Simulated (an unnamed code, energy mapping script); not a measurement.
# CrSBr: J from the energies of magnetic orders, part 2 of 2

Wanted: the magnetic order of CrSBr, its couplings and an estimate of its ordering temperature, by PBE+U with a computed U.

PBE with U on Cr d by linear response, ortho-atomic projectors; plane waves, U on orthogonalised atomic orbitals unless named otherwise, collinear spin, no spin–orbit coupling.

So far. Step 8 (Order 5: compensated +−, cell B of 6 atoms): The run ends antiferromagnetic, 62.56 meV a magnetic atom above the parallel order of its cell. Step 9 (Order 6: parallel, cell C of 12 atoms): The run ends ferromagnetic. For each magnetic atom its energy differs from the parallel run of the first cell by 0.11 meV, an error that one common reference would have brought in.

## Step 10: Run 7 (compensated +−+−; cell C, 12 atoms)

This order reverses 0 of the 2 neighbours at 3.54 Å, 2 of the 4 neighbours at 3.60 Å and 2 of the 2 neighbours at 4.75 Å, counted for an average magnetic atom.

Input file input.yaml:

```yaml
crystal:
  lattice:
    - [-3.54045614, 0.0, 0.0]
    - [0.0, -9.5109437, 0.0]
    - [0.0, 4.75547185, 8.39404235]
  atoms:
    - { symbol: Cr, position: [0.5, 0.9393717, 0.8787434], spin: 3.0 }
    - { symbol: Cr, position: [0.5, 0.4393717, 0.8787434], spin: -3.0 }
    - { symbol: Cr, position: [0.0, 0.3106283, 0.1212566], spin: 3.0 }
    - { symbol: Cr, position: [0.0, 0.8106283, 0.1212566], spin: -3.0 }
    - { symbol: S, position: [0.5, 0.714750715, 0.92950143] }
    - { symbol: S, position: [0.5, 0.214750715, 0.92950143] }
    - { symbol: S, position: [0.0, 0.535249285, 0.07049857] }
    - { symbol: S, position: [0.0, 0.035249285, 0.07049857] }
    - { symbol: Br, position: [0.0, 0.83297893, 0.66595786] }
    - { symbol: Br, position: [0.0, 0.33297893, 0.66595786] }
    - { symbol: Br, position: [0.5, 0.41702107, 0.33404214] }
    - { symbol: Br, position: [0.5, 0.91702107, 0.33404214] }
magnetization:
  spin_polarized: true
kpoints:
  mp_grid: { grid: [7, 3, 3] }
hamiltonian:
  xc: pbe
  hubbard:
    sites:
      - { species: Cr, l: d, u_eff: 3.99 }
      - { site: 0, l: d, u_eff: 3.99, starting_ns: [{ spin: up, occupation_matrix: cr1_major }, { spin: down, occupation_matrix: cr1_minor }] }
      - { site: 1, l: d, u_eff: 3.99, starting_ns: [{ spin: up, occupation_matrix: cr1_minor }, { spin: down, occupation_matrix: cr1_major }] }
      - { site: 2, l: d, u_eff: 3.99, starting_ns: [{ spin: up, occupation_matrix: cr2_major }, { spin: down, occupation_matrix: cr2_minor }] }
      - { site: 3, l: d, u_eff: 3.99, starting_ns: [{ spin: up, occupation_matrix: cr2_minor }, { spin: down, occupation_matrix: cr2_major }] }
    projectors: ortho-atomic
    occupation_matrices:
      cr1_major:
        matrix:
          - [0.865, 0.0, 0.0, -0.211, 0.0]
          - [0.0, 0.546, 0.0, 0.0, 0.0]
          - [0.0, 0.0, 0.982, 0.0, 0.0]
          - [-0.211, 0.0, 0.0, 0.628, 0.0]
          - [0.0, 0.0, 0.0, 0.0, 0.988]
      cr1_minor:
        matrix:
          - [0.098, 0.0, 0.0, 0.075, 0.0]
          - [0.0, 0.246, 0.0, 0.0, 0.0]
          - [0.0, 0.0, 0.057, 0.0, 0.0]
          - [0.075, 0.0, 0.0, 0.195, 0.0]
          - [0.0, 0.0, 0.0, 0.0, 0.057]
      cr2_major:
        matrix:
          - [0.865, 0.0, 0.0, -0.211, 0.0]
          - [0.0, 0.546, 0.0, 0.0, 0.0]
          - [0.0, 0.0, 0.982, 0.0, 0.0]
          - [-0.211, 0.0, 0.0, 0.628, 0.0]
          - [0.0, 0.0, 0.0, 0.0, 0.988]
      cr2_minor:
        matrix:
          - [0.098, 0.0, 0.0, 0.075, 0.0]
          - [0.0, 0.246, 0.0, 0.0, 0.0]
          - [0.0, 0.0, 0.057, 0.0, 0.0]
          - [0.075, 0.0, 0.0, 0.195, 0.0]
          - [0.0, 0.0, 0.0, 0.0, 0.057]
scf:
  occupations: { method: fermi_dirac, width: 0.05 }
output:
  eigenvalues: true
```

Started as:

```console
> dft run input.yaml --threads 4 --pin off --max-ram 14336MiB --backend cpu --events-out ev --progress --plain --runs-dir out
```

The job ended after 16 s (4 threads of Arm Neoverse V1, shared host; peak memory 1.3 GiB; 63 s of CPU time).

The run ends antiferromagnetic, 37.15 meV a magnetic atom above the parallel order of its cell.

## Step 11: Run 8 (uncompensated +++−; cell C, 12 atoms)

This order reverses 0 of the 2 neighbours at 3.54 Å, 2 of the 4 neighbours at 3.60 Å and 1 of the 2 neighbours at 4.75 Å, counted for an average magnetic atom.

input.yaml: that of step 10 with these lines changed.

```diff
@@ -7,3 +7,3 @@
     - { symbol: Cr, position: [0.5, 0.9393717, 0.8787434], spin: 3.0 }
-    - { symbol: Cr, position: [0.5, 0.4393717, 0.8787434], spin: -3.0 }
+    - { symbol: Cr, position: [0.5, 0.4393717, 0.8787434], spin: 3.0 }
     - { symbol: Cr, position: [0.0, 0.3106283, 0.1212566], spin: 3.0 }
@@ -28,3 +28,3 @@
       - { site: 0, l: d, u_eff: 3.99, starting_ns: [{ spin: up, occupation_matrix: cr1_major }, { spin: down, occupation_matrix: cr1_minor }] }
-      - { site: 1, l: d, u_eff: 3.99, starting_ns: [{ spin: up, occupation_matrix: cr1_minor }, { spin: down, occupation_matrix: cr1_major }] }
+      - { site: 1, l: d, u_eff: 3.99, starting_ns: [{ spin: up, occupation_matrix: cr1_major }, { spin: down, occupation_matrix: cr1_minor }] }
       - { site: 2, l: d, u_eff: 3.99, starting_ns: [{ spin: up, occupation_matrix: cr2_major }, { spin: down, occupation_matrix: cr2_minor }] }
```

Elapsed: 35 s, on 4 threads; peak memory 1.1 GiB.

The run ends ferrimagnetic, 34.37 meV a magnetic atom above the parallel order of its cell.

## Step 12: From energies to couplings

Each energy difference is a sum of couplings weighted by the pairs that the order reverses. A few near shells are fitted to the differences by least squares. Energies are those extrapolated to zero occupation width, not the free energies F.

The orders side by side; each is measured from the parallel order in the same cell and on the same mesh:

| order | atoms | energy (meV a magnetic atom) | moments (μB) | moments kept as typed | opposed neighbours at 3.54, 3.60, 4.75 Å |
| --- | --- | --- | --- | --- | --- |
| parallel in cell A | 12 | 0.00 | 2.98 | yes | 0, 0, 0 |
| compensated +−+− in cell A | 12 | 61.40 | 2.91 | yes | 2, 2, 0 |
| uncompensated +++− in cell A | 12 | 46.28 | 2.88 to 2.95 | yes | 1, 2, 0 |
| parallel in cell B | 6 | 0.00 | 2.98 | yes | 0, 0, 0 |
| compensated +− in cell B | 6 | 62.56 | 2.92 | yes | 0, 4, 0 |
| parallel in cell C | 12 | 0.00 | 2.98 | yes | 0, 0, 0 |
| compensated +−+− in cell C | 12 | 37.15 | 2.97 | yes | 0, 2, 2 |
| uncompensated +++− in cell C | 12 | 34.37 | 2.95 to 3.00 | yes | 0, 2, 1 |

The Heisenberg fit (each pair counts twice, positive J is ferromagnetic):

| pair | distance (Å) | neighbours | J (meV) |
| --- | --- | --- | --- |
| Cr–Cr | 3.54 | 2 | 7.52 |
| Cr–Cr | 3.60 | 4 | 7.82 |
| Cr–Cr | 4.75 | 2 | 1.48 |

These orders cannot tell some unfitted shells from fitted ones: the value at 3.54 Å holds J(3.54) + 2 J(5.93), the value at 3.60 Å holds J(3.60) + J(6.16) + J(7.02) and the value at 4.75 Å holds J(4.75) + 2 J(5.93); other unfitted shells add to the values wholly or in part. No temperature is drawn.

## Step 13: Comparison

The first set of orders, under PBE+U (3.5 eV), took 17 min of CPU time summed over its finished orders (seed run apart), these 16 min, beside 15 min for the response run.

| quantity | this set | first set |
| --- | --- | --- |
| J at 3.54 Å, meV | 7.52 | 7.08 |
| J at 3.60 Å, meV | 7.82 | 7.64 |
| J at 4.75 Å, meV | 1.48 | 2.16 |

The coupling that led in the first set goes from 7.64 to 7.82 meV.

## Step 14: Outcome

```
lowest order tried                                              : parallel
largest fitted value (a combination of shells), Cr–Cr at 3.60 Å : 7.82 meV
```

What this shows: Of the orders tried, CrSBr prefers parallel moments under PBE+U (3.99 eV, computed). How the layers stack magnetically is not fixed by these couplings. The coupling at 3.60 Å is 1.0 times that of the first set, at 1.8 times the CPU time. The largest fitted value is 7.8 meV, at 3.60 Å. It is a combination of shells that these orders cannot split, so neither its size nor its sign can be laid on that pair alone. The orders also reverse pairs at 5.93, 6.16 and 7.02 Å, which are not fitted, so the fitted values hold their part too. No fitted order reverses the pairs at 7.08 Å, so their coupling is unknown and is set to zero in the model. The 5 differences hold only 3 independent equations for a pair model, so the fit of 3 couplings has none to spare and its small miss tests the pair form alone. In the fitted orders moments change by up to 3.1 % against the parallel run of the same cell, so their size stays put. With a near shell that the orders cannot separate, no temperature is given.

[Logs and program files are shortened in this print: banners, set-up blocks, solver, clock and traceback lines can be left out without a mark of their own.]

[Logs are printed without paths, hosts, clocks, repeated set-up lines and the standing remarks that a program may print on its own settings, such as how far it seeks lower states.]

[Hosts, paths, dates, database ids (printed as entryN), source tags and the programs' standing remarks are cut or masked in the printed files.]

[Where a cell is said to come from a database of computed structures, the database is the Materials Project.]
